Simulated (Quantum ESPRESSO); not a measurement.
# CdSe: electronic free energy of the static lattice less the lowest against volume, fitted and tested on a withheld row

System: CdSe, 1 Cd and 1 Se in the cell, space group F-43m. From the study “CdSe (F-43m): pressure coefficients of the zone-centre modes”.

Method: DFT LDA, scalar-relativistic, plane waves, GBRV ultrasoft pseudopotentials (Quantum ESPRESSO 7.5). Settings shared by all rows: cutoff 50 Ry, 12×12×12 k-mesh, fixed occupations, SCF threshold 1.00e-12 Ry.

Each row is one run; the cell is scaled evenly and the fractional positions agree within 0.0002.

Results; the value marked ? is withheld (times on 4 MPI ranks of Arm Neoverse V2, shared host):

```
volume (Å³/atom)  electronic free energy of the static lattice less the lowest (meV/atom)  time
          21.965                                                                    277.7  12 s
          22.623                                                                    201.2  12 s
          23.393                                                                    131.0  12 s
           24.32                                                                     69.9  12 s
           25.48                                                                     23.0  14 s
          26.955                                                                      0.0  16 s
          29.149                                                                        ?  20 s
```

Choose a law, fit it, and give the withheld electronic free energy of the static lattice less the lowest (volume = 29.149 Å³/atom).

**Law.** Energy against volume follows the Birch–Murnaghan form, which is a polynomial in the Eulerian strain: third order, a cubic in t = (V/24.32)^(−2/3) − 1. In symbols, E = c0 + c1 t + c2 t² + c3 t³, with electronic free energy of the static lattice less the lowest in meV/atom.

**Fit.** Least squares on 6 rows gives c0 = 69.951, c1 = 1957.74, c2 = 13912.4 and c3 = 4464.03.

```csv
volume (Å³/atom),t,computed,fit,computed − fit
21.965,0.070257,277.7,277.72,-0.02
22.623,0.049403,201.2,201.16,0.04
23.393,0.026247,131.0,131.00,0.00
24.32,0,69.9,69.95,-0.05
25.48,-0.030586,23.0,22.96,0.04
26.955,-0.066281,0.0,0.01,-0.01
```

The slope vanishes at t = -0.07292, so the minimum lies at V = 24.32 × (1 + t)^(−3/2) = 27.25 Å³/atom. There B = V d²E/dV² = (4/9)(1 + t)² (d²E/dt²) / V = 58.1 GPa.

**Prediction.** At volume = 29.149 Å³/atom, t = -0.11374, so the law predicts 20.69 meV/atom. The computed value is 20.6 meV/atom, 0.09 below the prediction. The row lies beyond the fitted rows, so this is an extrapolation. The miss is 2.9 times the rms residual of the fit, 0.03.

[Host names and launcher messages were left out of these logs when they were recorded.]

[Logs are printed without paths, hosts, clocks, repeated set-up lines and the standing remarks that a program may print on its own settings, such as how far it seeks lower states.]

[Hosts, paths, dates, database ids (printed as entryN), source tags and the programs' standing remarks are cut or masked in the printed files.]
